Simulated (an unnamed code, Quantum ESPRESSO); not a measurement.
## From response functions to U, by hand: FeH2O2 monolayer

What arithmetic lies between the response of the shell of FeH2O2 monolayer and its U?

Main program and level: unnamed code; PBE, U by linear response; plane waves, U on orthogonalised atomic orbitals unless named otherwise, collinear spin, no spin–orbit coupling.

**1. The starting structure**

The cell holds 5 atoms: 1 Fe, 2 O and 2 H. Cell: a = 3.243 Å, b = 3.243 Å, c = 18.976 Å, α = 90.0°, β = 90.0°, γ = 120.0°. It derives from FeH2O2. one layer cut from the bulk crystal, unrelaxed, 15 A of vacuum. Vacuum lies along c.

The cell comes from a database of computed structures, and need not be the one that the compound takes in experiment.

**2. The response run**

Input file input.yaml:

```yaml
crystal:
  lattice:
    - [3.243343328, 2.89e-07, 0.0]
    - [-1.621671914, 2.808817571, 0.0]
    - [0.0, 0.0, 18.975529]
  atoms:
    - { symbol: Fe, position: [0.0, 0.0, 0.5], spin: 3.9 }
    - { symbol: O, position: [0.666666667, 0.333333333, 0.446178] }
    - { symbol: O, position: [0.333333333, 0.666666667, 0.553822] }
    - { symbol: H, position: [0.333333333, 0.666666667, 0.604754] }
    - { symbol: H, position: [0.666666667, 0.333333333, 0.395246] }
magnetization:
  spin_polarized: true
kpoints:
  mp_grid: { grid: [6, 6, 1] }
hamiltonian:
  xc: pbe
  hubbard:
    sites: [{ species: Fe, l: d, u_eff: linear-response }]
    projectors: ortho-atomic
    lr: { qmesh: [2, 2, 1] }
scf:
  occupations: { method: fermi_dirac, width: 0.05 }
output:
  eigenvalues: true
```

Command:

```sh
$ dft run input.yaml --threads 4 --pin off --max-ram 8192MiB --backend cpu --events-out ev --progress --plain --runs-dir out
```

Numbers of over 12 decimals in the logs are rounded to 6 here.

Output:

```text
Engine: dft, aarch64-unknown-linux-gnu
Pseudopotentials: kind: paw
Pseudopotential: Fe, paw, valence charge 16, recommended cutoff 420 eV (normal), Fe.paw
Pseudopotential: O, paw, valence charge 6, recommended cutoff 420 eV (normal), O.paw
Pseudopotential: H, paw, valence charge 1, recommended cutoff 420 eV (normal), H.paw
Functional definition: PBE
  parameter kappa = 0.804
[...]
k-point 1 ↑: bands = [... 11 lower, -5.6225, -3.9787, -3.1805, -2.8470, -1.7583, -1.1549, 1.5909, 1.9651, ... 3 higher]
  k-point 2 ↑: bands = [... 11 lower, -4.9786, -4.3140, -3.7261, -3.3577, -2.7097, -1.1319, 3.1518, 3.3724, ... 3 higher]
  k-point 6 ↓: bands = [... 11 lower, -3.5824, -1.9918, 3.7277, 3.7277, 5.1021, 5.1021, 6.3439, 6.3439, ... 3 higher]
Occupation matrices written to <dir>
[key lines of the parts left out:]
SCF converged after 2 iterations
Magnetization: 4.0000 μB (17.0000 up, 13.0000 down)
Free energy (F): -5645.496406 eV
Fermi energy:    -0.041694 eV
```

Elapsed: 56 s, on 4 threads of Arm Neoverse V1, shared host; peak memory 0.6 GiB.

The cell holds one Fe shell, so at each wavevector the bare response χ₀ and the screened one χ are single numbers (electrons per eV of shift):

| q (fractions) | weight | χ₀ | χ |
| --- | --- | --- | --- |
| 0 0 0 | 0.25 | -0.2186 | -0.101 |
| 0 -0.5 0 | 0.75 | -1.518 | -0.1661 |

**3. U from the wavevectors**

In the supercell that the mesh stands for, the matrices χ₀ and χ are diagonal in q. The on-site element of χ₀⁻¹ − χ⁻¹ is then the weighted mean of 1/χ₀(q) − 1/χ(q):

| q | 1/χ₀ | 1/χ | difference (eV) | × weight |
| --- | --- | --- | --- | --- |
| 0 0 0 | -4.575 | -9.901 | 5.326 | 1.332 |
| 0 -0.5 0 | -0.659 | -6.020 | 5.362 | 4.021 |

The sum is U = 5.35 eV.

**4. Results**

```yaml
u_by_hand: 5.35 eV
the_program_s_plain_matrix_element: 5.35 eV
the_u_that_it_reports: 5.78 eV
```

**Reading.** The hand sum gives 5.35 eV against the program's plain element of 5.35 eV; it reports 5.78 eV, after a correction for the finite mesh. The point q = 0 alone, where all images are shifted together, would give 5.33 eV. Inverting the averaged responses instead, 1/⟨χ₀⟩ − 1/⟨χ⟩ = 5.84 eV, leaves out how a shift on one site moves its neighbours. U belongs to the state on which the response was measured and to the projectors (ortho-atomic); the state printed in the log is the closing SCF at the computed U.

[Logs and program files are shortened in this print: banners, set-up blocks, solver, clock and traceback lines can be left out without a mark of their own.]

[Logs are printed without paths, hosts, clocks, repeated set-up lines and the standing remarks that a program may print on its own settings, such as how far it seeks lower states.]

[Hosts, paths, dates, database ids (printed as entryN), source tags and the programs' standing remarks are cut or masked in the printed files.]

[Where a cell is said to come from a database of computed structures, the database is the Materials Project.]

[This study's Quantum ESPRESSO runs used version 7.5.]
